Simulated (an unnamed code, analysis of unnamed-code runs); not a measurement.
# Core levels around Zn_Al in AlN (P6_3mc)

Aim: core-level binding energies of the atoms next to Zn_Al in AlN (P6_3mc), against far atoms. Model: a cell of 72 host atoms with 1 Al taken out and 1 Zn put in, relaxed beforehand.

Method: plane-wave PAW DFT, PBE; single point of a charged defect supercell with a full core hole on one atom; PAW set soft_1, in the unnamed code.

## Step 1: The starting structure

The cell holds 72 atoms: 35 Al, 36 N and 1 Zn. Cell: a = 9.389 Å, b = 9.389 Å, c = 10.035 Å, α = 90.0°, β = 90.0°, γ = 120.0°. It derives from AlN (space group P6_3mc). Nearest the centre at fractional (0.444, 0.556, 0.500): Zn34 at 0.03 Å, N35 at 2.02 Å, N43 at 2.02 Å, N11 at 2.02 Å, N40 at 2.08 Å, Al33 at 3.09 Å, Al41 at 3.09 Å, Al9 at 3.09 Å. The cell carries charge −1.

As a file:

```xyz
72
Lattice="9.3893 0.0000 0.0000 -4.6946 8.1313 0.0000 0.0000 0.0000 10.0348" Properties=species:S:1:pos:R:3 pbc="T T T"
Al    1.5595    0.9052    2.5061
Al   -0.0100    1.8185    5.0053
N     1.5595    0.9022    4.4252
N    -0.0040    1.7969    1.9046
Al    1.5595    0.9074    7.5138
Al   -0.0077    1.8038   10.0316
N     1.5595    0.9023    9.4346
N    -0.0061    1.8072    6.9342
Al   -0.0067    3.6136    2.5073
Al   -1.5629    4.5082    5.0053
N    -0.1005    3.5594    4.3771
N    -1.5786    4.5242    1.9046
Al   -0.0026    3.6159    7.5345
Al   -1.5745    4.5175   10.0316
N    -0.0210    3.6053    9.4592
N    -1.5707    4.5173    6.9342
Al   -1.5691    6.3241    2.5061
Al   -3.1351    7.2283    5.0093
N    -1.5717    6.3256    4.4252
N    -3.1351    7.2282    1.9124
Al   -1.5672    6.3230    7.5138
Al   -3.1351    7.2282   10.0279
N    -1.5716    6.3256    9.4346
N    -3.1351    7.2282    6.9308
Al    4.6850    0.9014    2.5142
Al    3.1291    1.8185    5.0053
N     4.6846    0.9011    4.4288
N     3.1230    1.7969    1.9046
Al    4.6885    0.9034    7.5134
Al    3.1267    1.8038   10.0316
N     4.6916    0.9052    9.4353
N     3.1251    1.8072    6.9342
Al    3.1257    3.6136    2.5073
Zn    1.5596    4.5178    5.0419
N     3.2196    3.5594    4.3771
N     1.5595    4.5178    1.8973
Al    3.1216    3.6159    7.5345
Al    1.5595    4.5178   10.0093
N     3.1401    3.6053    9.4593
N     1.5595    4.5178    7.0981
Al    1.5595    6.3263    2.5073
Al    0.0066    7.2267    5.0053
N     1.5595    6.4346    4.3771
N    -0.0151    7.2322    1.9046
Al    1.5595    6.3215    7.5344
Al   -0.0073    7.2321   10.0316
N     1.5595    6.3429    9.4592
N    -0.0052    7.2289    6.9342
Al    7.8233    0.9014    2.5142
Al    6.2542    1.8073    5.0024
N     7.8237    0.9011    4.4288
N     6.2541    1.8073    1.9187
Al    7.8198    0.9034    7.5134
Al    6.2542    1.8073   10.0312
N     7.8167    0.9052    9.4353
N     6.2541    1.8074    6.9282
Al    6.2542    3.6192    2.5142
Al    4.6820    4.5082    5.0053
N     6.2542    3.6197    4.4288
N     4.6976    4.5242    1.9046
Al    6.2542    3.6152    7.5134
Al    4.6936    4.5175   10.0316
N     6.2542    3.6116    9.4353
N     4.6898    4.5173    6.9342
Al    4.6882    6.3241    2.5061
Al    3.1124    7.2267    5.0053
N     4.6908    6.3256    4.4252
N     3.1341    7.2322    1.9047
Al    4.6862    6.3230    7.5138
Al    3.1263    7.2321   10.0316
N     4.6906    6.3256    9.4346
N     3.1242    7.2289    6.9342
```

The cell's shortest repeat is 9.4 Å.

## Step 2: A core hole on one atom

The cell is charged (−1), so each hole is a run of its own, at one more unit of charge.

File core.qm1.N_a/input.yaml:

```yaml
crystal:
  lattice:
    - [9.38927087, 9.0e-08, 0.0]
    - [-4.69463551, 8.13134706, 0.0]
    - [0.0, 0.0, 10.03480661]
  atoms:
    - { symbol: Al, position: [0.2217551728, 0.11131750363, 0.24974279772] }
    - { symbol: Al, position: [0.11075421917, 0.2236446061, 0.49879472727] }
    - { symbol: "N", position: [0.22156996192, 0.11094792759, 0.44098340821] }
    - { symbol: "N", position: [0.11007006066, 0.22098816267, 0.18980142302] }
    - { symbol: Al, position: [0.22189154978, 0.11159280405, 0.74877402073] }
    - { symbol: Al, position: [0.11009266425, 0.22182901168, 0.99968329818] }
    - { symbol: "N", position: [0.22157555471, 0.11096178096, 0.94018721871] }
    - { symbol: "N", position: [0.11047740944, 0.22224792177, 0.69101385641] }
    - { symbol: Al, position: [0.22149140617, 0.44439960044, 0.24985736578] }
    - { symbol: Al, position: [0.11075355375, 0.55441788308, 0.49879501474] }
    - { symbol: "N", position: [0.20816311234, 0.43773671286, 0.43619506602] }
    - { symbol: "N", position: [0.11007224468, 0.55639048203, 0.18980323415] }
    - { symbol: Al, position: [0.22207380731, 0.4446910206, 0.75083187183] }
    - { symbol: Al, position: [0.11009458001, 0.55557182922, 0.99968491398] }
    - { symbol: "N", position: [0.21945655967, 0.44338158458, 0.94264288065] }
    - { symbol: "N", position: [0.11047775814, 0.55553702823, 0.69101442692] }
    - { symbol: Al, position: [0.2217531673, 0.77774579108, 0.24974232907] }
    - { symbol: Al, position: [0.11056261325, 0.88893679354, 0.49919052613] }
    - { symbol: "N", position: [0.2215672091, 0.77792900859, 0.44098272436] }
    - { symbol: "N", position: [0.11056246082, 0.88893605725, 0.19058019063] }
    - { symbol: Al, position: [0.22189046933, 0.77760453571, 0.74877532855] }
    - { symbol: Al, position: [0.11056118014, 0.8889352254, 0.99930726329] }
    - { symbol: "N", position: [0.22157421922, 0.77792253287, 0.94018803694] }
    - { symbol: "N", position: [0.11056204115, 0.88893342144, 0.69068087974] }
    - { symbol: Al, position: [0.55440243215, 0.11085516695, 0.25054313501] }
    - { symbol: Al, position: [0.44508091786, 0.22364148265, 0.49879735309] }
    - { symbol: "N", position: [0.55433834396, 0.11082245609, 0.44134719213] }
    - { symbol: "N", position: [0.44311004383, 0.2209882677, 0.1898023123] }
    - { symbol: Al, position: [0.55489805125, 0.11110279517, 0.74873757237] }
    - { symbol: Al, position: [0.44392690835, 0.22182933939, 0.99968265731] }
    - { symbol: "N", position: [0.55533806577, 0.11132425085, 0.94025522744] }
    - { symbol: "N", position: [0.44396191314, 0.2222469777, 0.69101575362] }
    - { symbol: Al, position: [0.55510021886, 0.44439793962, 0.24985642078] }
    - { symbol: Zn, position: [0.44390220353, 0.55560176566, 0.50244535554] }
    - { symbol: "N", position: [0.56176691231, 0.43773189487, 0.43619368872] }
    - { symbol: "N", position: [0.44389687874, 0.55560369931, 0.1890709663] }
    - { symbol: Al, position: [0.55480791221, 0.44468975846, 0.75083290309] }
    - { symbol: Al, position: [0.44390117424, 0.55560512094, 0.99745502129] }
    - { symbol: "N", position: [0.55612005208, 0.4433793742, 0.94264487492] }
    - { symbol: "N", position: [0.44389581094, 0.55560099012, 0.70734447645] }
    - { symbol: Al, position: [0.55509912961, 0.77800940608, 0.24985702145] }
    - { symbol: Al, position: [0.44507950991, 0.88874320436, 0.49879638052] }
    - { symbol: "N", position: [0.56176438653, 0.79133813932, 0.43619340692] }
    - { symbol: "N", position: [0.44310680588, 0.88942683666, 0.18980240518] }
    - { symbol: Al, position: [0.55480641889, 0.77742479383, 0.75083142394] }
    - { symbol: Al, position: [0.44392504536, 0.88940614566, 0.9996842244] }
    - { symbol: "N", position: [0.55611940864, 0.78004926774, 0.94264256336] }
    - { symbol: "N", position: [0.44395948439, 0.88902041909, 0.69101378203] }
    - { symbol: Al, position: [0.88864282037, 0.11085595551, 0.25054384249] }
    - { symbol: Al, position: [0.77722912402, 0.22226671554, 0.49850644548] }
    - { symbol: "N", position: [0.88867548983, 0.110821807, 0.44134677804] }
    - { symbol: "N", position: [0.77722884363, 0.22226888235, 0.19120023706] }
    - { symbol: Al, position: [0.88839527456, 0.111101357, 0.74873636254] }
    - { symbol: Al, position: [0.77723018899, 0.22226764641, 0.99964497833] }
    - { symbol: N_a, position: [0.88817703191, 0.11132261889, 0.9402528366] }
    - { symbol: "N", position: [0.77722957815, 0.22226943708, 0.69041738866] }
    - { symbol: Al, position: [0.8886431849, 0.44509435506, 0.25054298928] }
    - { symbol: Al, position: [0.77585846342, 0.55441767188, 0.49879623117] }
    - { symbol: "N", position: [0.8886759474, 0.44515884175, 0.44134627327] }
    - { symbol: "N", position: [0.77851047083, 0.55638892812, 0.18980412588] }
    - { symbol: Al, position: [0.8883972304, 0.44460005799, 0.74873860152] }
    - { symbol: Al, position: [0.7776700177, 0.55557041539, 0.99968483093] }
    - { symbol: "N", position: [0.88817626045, 0.44415979448, 0.94025739349] }
    - { symbol: "N", position: [0.77725240264, 0.55553583363, 0.69101708534] }
    - { symbol: Al, position: [0.88818225907, 0.77774489438, 0.24974449633] }
    - { symbol: Al, position: [0.77585438464, 0.88874389749, 0.49879602826] }
    - { symbol: "N", position: [0.88855122967, 0.77792932394, 0.44098391968] }
    - { symbol: "N", position: [0.77850836028, 0.8894259841, 0.1898048441] }
    - { symbol: Al, position: [0.88790303791, 0.77760532275, 0.74877413174] }
    - { symbol: Al, position: [0.77767080252, 0.88940695891, 0.99968507335] }
    - { symbol: "N", position: [0.88853561029, 0.77792159069, 0.94018822378] }
    - { symbol: "N", position: [0.77724863478, 0.88901940051, 0.69101334323] }
basis:
  ecutwfc: 420
  xc_grid: 2
hamiltonian:
  xc: pbe
  pseudopotentials: { kind: paw, core_hole: { N_a: "1s" }, paw: { folder: soft_1 } }
kpoints:
  mp_grid: { grid: [1, 1, 1] }
magnetization:
  spin_polarized: true
  initial_magnetization: 0
  spin_locking: { lock_magnetization: hard }
scf:
  occupations: { method: fermi_dirac, width: 0.01 }
  max_iter: 80
output: {}
```

On the command line:

```sh
$ dft run input.yaml --threads 4 --pin off --max-ram 7536MiB --backend cpu --events-out ev --progress --plain --runs-dir out
```

Numbers of over 12 decimals in the logs are rounded to 6 here.

The log of the run:

```text
[... repeated set-up lines and file paths are left out, and long positions are rounded to six places ...]
Warning: the atoms were moved onto the symmetric positions of the space group found under crystal.symmetry.tolerance 1.0e-5 (fractional; [...]
Engine: dft, aarch64-unknown-linux-gnu
Pseudopotentials: kind: paw
Pseudopotential: Al, paw, valence charge 3, recommended cutoff 420 eV (normal), soft_1/Al.paw
Pseudopotential: N, paw, valence charge 5, recommended cutoff 420 eV (normal), soft_1/N.paw
Pseudopotential: Zn, paw, valence charge 12, recommended cutoff 420 eV (normal), soft_1/Zn.paw
Pseudopotential: N_a, paw, valence charge 6, recommended cutoff 420 eV (normal), soft_1/N.paw, 1s core hole on 1 atom (core spin parallel to the valence's): core energy change +497.568866 eV an atom, in the total energy; [...]
Several datasets of one element share the cell: N, N_a
Functional definition: PBE
  parameter kappa = 0.804
  parameter beta = 0.066725
  exchange = pbe_x(kappa = kappa, mu = beta*pi^2/3)
  correlation = pbe_c(beta = beta)
Crystal: 72 atoms, lattice volume = 766.132 Å³
Basis set: ecut = 420 eV, 14913 PW (Γ), exchange–correlation on 128×128×144 points (8 copies of the dense FFT grid, shifted against one another)
Bands: 221, of which v1, the nominal top of the filled ones, is band 149 counted from 1 (148 counted from 0)
Symmetry: 2 space group operations
Space group: Cm (ITA 8), of the structure as read, at distance tolerance 9.2e-5 Å
k-points: 1
Non-local potential: Al, projectors of the file, l = 0: 2, l = 1: 2, l = 2: 1
Non-local potential: N, projectors of the file, l = 0: 2, l = 1: 2, l = 2: 1
Non-local potential: Zn, projectors of the file, l = 0: 2, l = 1: 2, l = 2: 3, l = 3: 1
Non-local potential: N_a, projectors of the file, l = 0: 2, l = 1: 2, l = 2: 1
PAW form: soft (Blöchl's): semilocal exchange-correlation on the pseudo side does not see the compensation charge
PAW one-centre angular grid: Al, 110 points (default); XC on 64 Gauss nodes
PAW one-centre angular grid: N, 110 points (default); XC on 64 Gauss nodes
PAW one-centre angular grid: Zn, 590 points (default); XC on 64 Gauss nodes
PAW one-centre angular grid: N_a, 110 points (default); XC on its mesh's 2281 points in the sphere
Initial density: superposition of atomic densities (chi_scale 0.1, normalization cell, long waves kept (reshape's long-wave potential 0.33 eV rms))
Initial wavefunctions: pseudopotential atomic-orbital guess
Functional: x = pbe(κ = 0.804, μ = 0.219515), c = pbe(β = 0.066725)
SCF iter   1: F=—  HF=-35706.319425 eV  |F-HF|=—  |Δ(HF+E_count)|=         —  Δρ=6.89e-2 (↑6.89e-2 ↓6.89e-2)  dr2=1.81e2  dr2_m=5.19e-8  M=0.000 μB ∫|m|=0.000 μB  β_m=0.30  ethr=3.10e-3  ⟨swp⟩=6.0  Hψ=1944  notcnv=0  defer=24
preconditioner: auto → Resta (q_TF=auto, 2.331 Å⁻¹)  ε∞=3.7  [insulator: Δε(μ)=5.120 eV  Ē_g=14.137 eV  σ=0.010 eV  W_gap=1.00  n_scr=162 (ndim 8)  ℏωp=23.2 eV  f_vac=0.000  D(μ)=0.00/eV (n_scr^D=0)  ε∞_Penn≈3.7]
spin=Collinear: Resta preconditioning applied to the charge; magnetization (m = ρ↑ − ρ↓) channel mixes plain (no charge-response kernel on spin).
SCF iter   2: F=—  HF=-35664.961438 eV  |F-HF|=—  |Δ(HF+E_count)|=    4.14e1  Δρ=3.32e-2 (↑3.32e-2 ↓3.31e-2)  dr2=4.42e1  dr2_m=4.95e-2  M=0.000 μB ∫|m|=0.248 μB  β_m=0.43  ethr=3.10e-3  ⟨swp⟩=3.0  Hψ=819  notcnv=0  defer=135
SCF iter   3: F=—  HF=-35653.187531 eV  |F-HF|=—  |Δ(HF+E_count)|=    1.18e1  Δρ=1.41e-2 (↑1.41e-2 ↓1.41e-2)  dr2=3.77e0  dr2_m=8.54e-3  M=0.000 μB ∫|m|=0.304 μB  β_m=0.68  ethr=3.10e-3  ⟨swp⟩=3.0  Hψ=809  notcnv=0  defer=136
SCF iter   4: F=—  HF=-35652.778522 eV  |F-HF|=—  |Δ(HF+E_count)|=   4.09e-1  Δρ=2.59e-3 (↑2.59e-3 ↓2.57e-3)  dr2=1.33e-1  dr2_m=4.17e-3  M=0.000 μB ∫|m|=0.319 μB  β_m=0.69  ethr=1.27e-3  ⟨swp⟩=2.0  Hψ=518  notcnv=0  defer=136
SCF iter   5: F=—  HF=-35652.800942 eV  |F-HF|=—  |Δ(HF+E_count)|=   2.24e-2  Δρ=1.09e-3 (↑1.09e-3 ↓1.07e-3)  dr2=1.94e-2  dr2_m=1.26e-3  M=0.000 μB ∫|m|=0.333 μB  β_m=0.64  ethr=4.47e-5  ⟨swp⟩=3.0  Hψ=744  notcnv=0  defer=136
SCF iter   6: F=—  HF=-35652.800060 eV  |F-HF|=—  |Δ(HF+E_count)|=   8.82e-4  Δρ=5.56e-4 (↑5.56e-4 ↓5.32e-4)  dr2=4.36e-3  dr2_m=4.03e-4  M=0.000 μB ∫|m|=0.341 μB  β_m=0.70  ethr=6.51e-6  ⟨swp⟩=2.5  Hψ=548  notcnv=0  defer=136
SCF iter   7: F=—  HF=-35652.801369 eV  |F-HF|=—  |Δ(HF+E_count)|=   1.31e-3  Δρ=1.98e-4 (↑1.98e-4 ↓1.93e-4)  dr2=8.59e-4  dr2_m=5.14e-5  M=0.000 μB ∫|m|=0.347 μB  β_m=0.67  ethr=1.46e-6  ⟨swp⟩=2.0  Hψ=576  notcnv=0  defer=136
SCF iter   8: F=—  HF=-35652.801550 eV  |F-HF|=—  |Δ(HF+E_count)|=   1.81e-4  Δρ=6.55e-5 (↑6.52e-5 ↓6.55e-5)  dr2=8.59e-5  dr2_m=8.20e-6  M=0.000 μB ∫|m|=0.350 μB  β_m=0.78  ethr=2.88e-7  ⟨swp⟩=2.0  Hψ=589  notcnv=0  defer=136
SCF iter   9: F=—  HF=-35652.802362 eV  |F-HF|=—  |Δ(HF+E_count)|=   8.11e-4  Δρ=1.49e-5 (↑1.49e-5 ↓1.09e-5)  dr2=3.66e-6  dr2_m=3.85e-7  M=0.000 μB ∫|m|=0.351 μB  β_m=0.77  ethr=2.88e-8  ⟨swp⟩=2.0  Hψ=604  notcnv=0  defer=136
SCF iter  10: F=—  HF=-35652.802363 eV  |F-HF|=—  |Δ(HF+E_count)|=   1.83e-6  Δρ=6.87e-6 (↑6.09e-6 ↓6.87e-6)  dr2=8.28e-7  dr2_m=1.14e-8  M=0.000 μB ∫|m|=0.351 μB  β_m=0.76  ethr=1.23e-9  ⟨swp⟩=2.0  Hψ=603  notcnv=0  defer=136
SCF iter  11: F=—  HF=-35652.802364 eV  |F-HF|=—  |Δ(HF+E_count)|=   1.05e-7  Δρ=2.47e-6 (↑2.47e-6 ↓2.35e-6)  dr2=1.03e-7  dr2_m=1.61e-9  M=0.000 μB ∫|m|=0.351 μB  β_m=0.85  ethr=2.78e-10  ⟨swp⟩=2.0  Hψ=604  notcnv=0  defer=136
SCF iter  12: F=-35652.802364 eV  HF=-35652.802364 eV  |F-HF|=1.33e-8  |Δ(HF+E_count)|=   2.52e-8  Δρ=8.83e-7 (↑8.49e-7 ↓8.83e-7)  dr2=1.93e-8  dr2_m=2.67e-11  M=0.000 μB ∫|m|=0.351 μB  ethr=3.36e-11  ⟨swp⟩=2.5  Hψ=749  notcnv=0
SCF 1 converged in 12 iterations: F = -35652.802364 eV  dr2 = 1.93e-8
  greatest PAW one-centre occupation: 0.985 electrons in one spin orbital (limit 2), on the Zn atom at site 33 (counted from 0), in its partial waves of l = 2
SCF converged after 12 iterations
Stability checked in part: among states of this total moment the steps that led to this state did not find it unstable. No probe was made; neither looks for a lower state of another moment (fixed_total_moment; see scf.lower_state_search)
Magnetization: 0.0000 μB (149.0000 up, 149.0000 down)
Absolute magnetization: 0.3524 μB (∫|ρ↑−ρ↓|, with the PAW one-centre terms)
Spin contamination: 0.0103 ħ² per cell (⟨S²⟩ above its minimum at these occupations)
Per-site moments (μB) at R_I (Å): [(-4.707063468507853e-5, 0.782836), (-8.666074697259631e-5, 0.764336), (-0.000144472, 0.782674), [... 69 left out ...]
Free energy (F): -35652.802364 eV
Harris-Foulkes:  -35652.802364 eV  (|F-HF|=1.33e-8)
Internal energy: -35652.802364 eV  (E = F + TS)
E sigma→0 (E₀):  -35652.802364 eV
Fermi energy:    9.221985 (↑ 9.218540, ↓ 9.256972) eV
--- Per-component energies (eV) ---
  E_band       = 547.266897
  E_kinetic    = 5795.021121
  E_local      = -10277.039228  (includes V_loc(G=0)·N_el)
  E_nonlocal   = 2420.304859
  E_hartree    = 3890.179650
  E_xc         = -3609.783479
  E_vxc        = -3878.809854  (∫ρ·V_xc dr)
  E_paw        = -22905.034442  (= ΣΔE_a)
  E_vpaw       = -1292.588519  (= ΣTr[D̂ρ^β])
  E_aug_tail   = 0.031230  (compensation charges beyond the density's cutoff)
  E_ewald      = -11464.050939
  E_core_change = 497.568866  (= ΣΔE_core)
  E_smearing   = -0.000000  (= −TS)
  E_closure    = 0.000000  (closes the sum)
  Σ components = -35652.802364   (vs F -35652.802364, Δ=0.00e0)
```

The job ended after 8.5 s (4 threads of Arm Neoverse V2, shared host; peak memory 1.3 GiB).

In the SCF lines HF is the Harris–Foulkes energy and dr2 the Hartree energy of the density residual, in eV; the loop may stop once dr2 is under the threshold and the program's other checks hold. Hψ counts applications of the Hamiltonian.

## Step 3: The other atoms

The same input with the label on another atom. Differences of total energies between atoms of one element are shifts of the binding energy; the hole's own image term cancels, but its interaction with the images of the charged defect depends on where it sits, and is left in.

```
atom  shell  distance (Å)  shift from the farthest atom (eV)   time
Al33     2p          3.09                              -0.28  8.4 s
Al54     2p          7.38                              +0.00  8.7 s
 N35     1s          2.02                              -0.67  8.5 s
 N40     1s          2.08                              -0.54  8.7 s
 N36     1s          3.12                              -0.17  8.6 s
 N55     1s          6.51                              +0.00  8.5 s
```

## Step 4: Summary of results

| Quantity | Value |
| --- | --- |
| shift of N 1s on N35, 2.0 Å from the centre | -0.67 eV |
| shift of N 1s on N40, 2.1 Å from the centre | -0.54 eV |
| shift of Al 2p on Al33, 3.1 Å from the centre | -0.28 eV |
| shift of N 1s on N36, 3.1 Å from the centre | -0.17 eV |

What this shows: The largest shift is -0.67 eV, on N35: a lower binding energy, as for an atom that has gained charge or whose hole is screened by the defect's electrons. Total-energy differences hold the final-state screening. The far atom is only some ångströms off, so it stands for the bulk roughly; holes see their images. Limits: sampling at the zone centre alone can move energies of charged and open-shell states by tenths of an eV or more in cells of this size; PBE makes the gap too small and tends to spread out bound carriers.

[Logs are printed without paths, hosts, clocks, repeated set-up lines and the standing remarks that a program may print on its own settings, such as how far it seeks lower states.]

[Hosts, paths, dates, database ids (printed as entryN), source tags and the programs' standing remarks are cut or masked in the printed files.]

[For some hosts the program warned that the k-mesh of the response run may be too coarse for force constants and the static dielectric constant; such warnings are not shown here.]
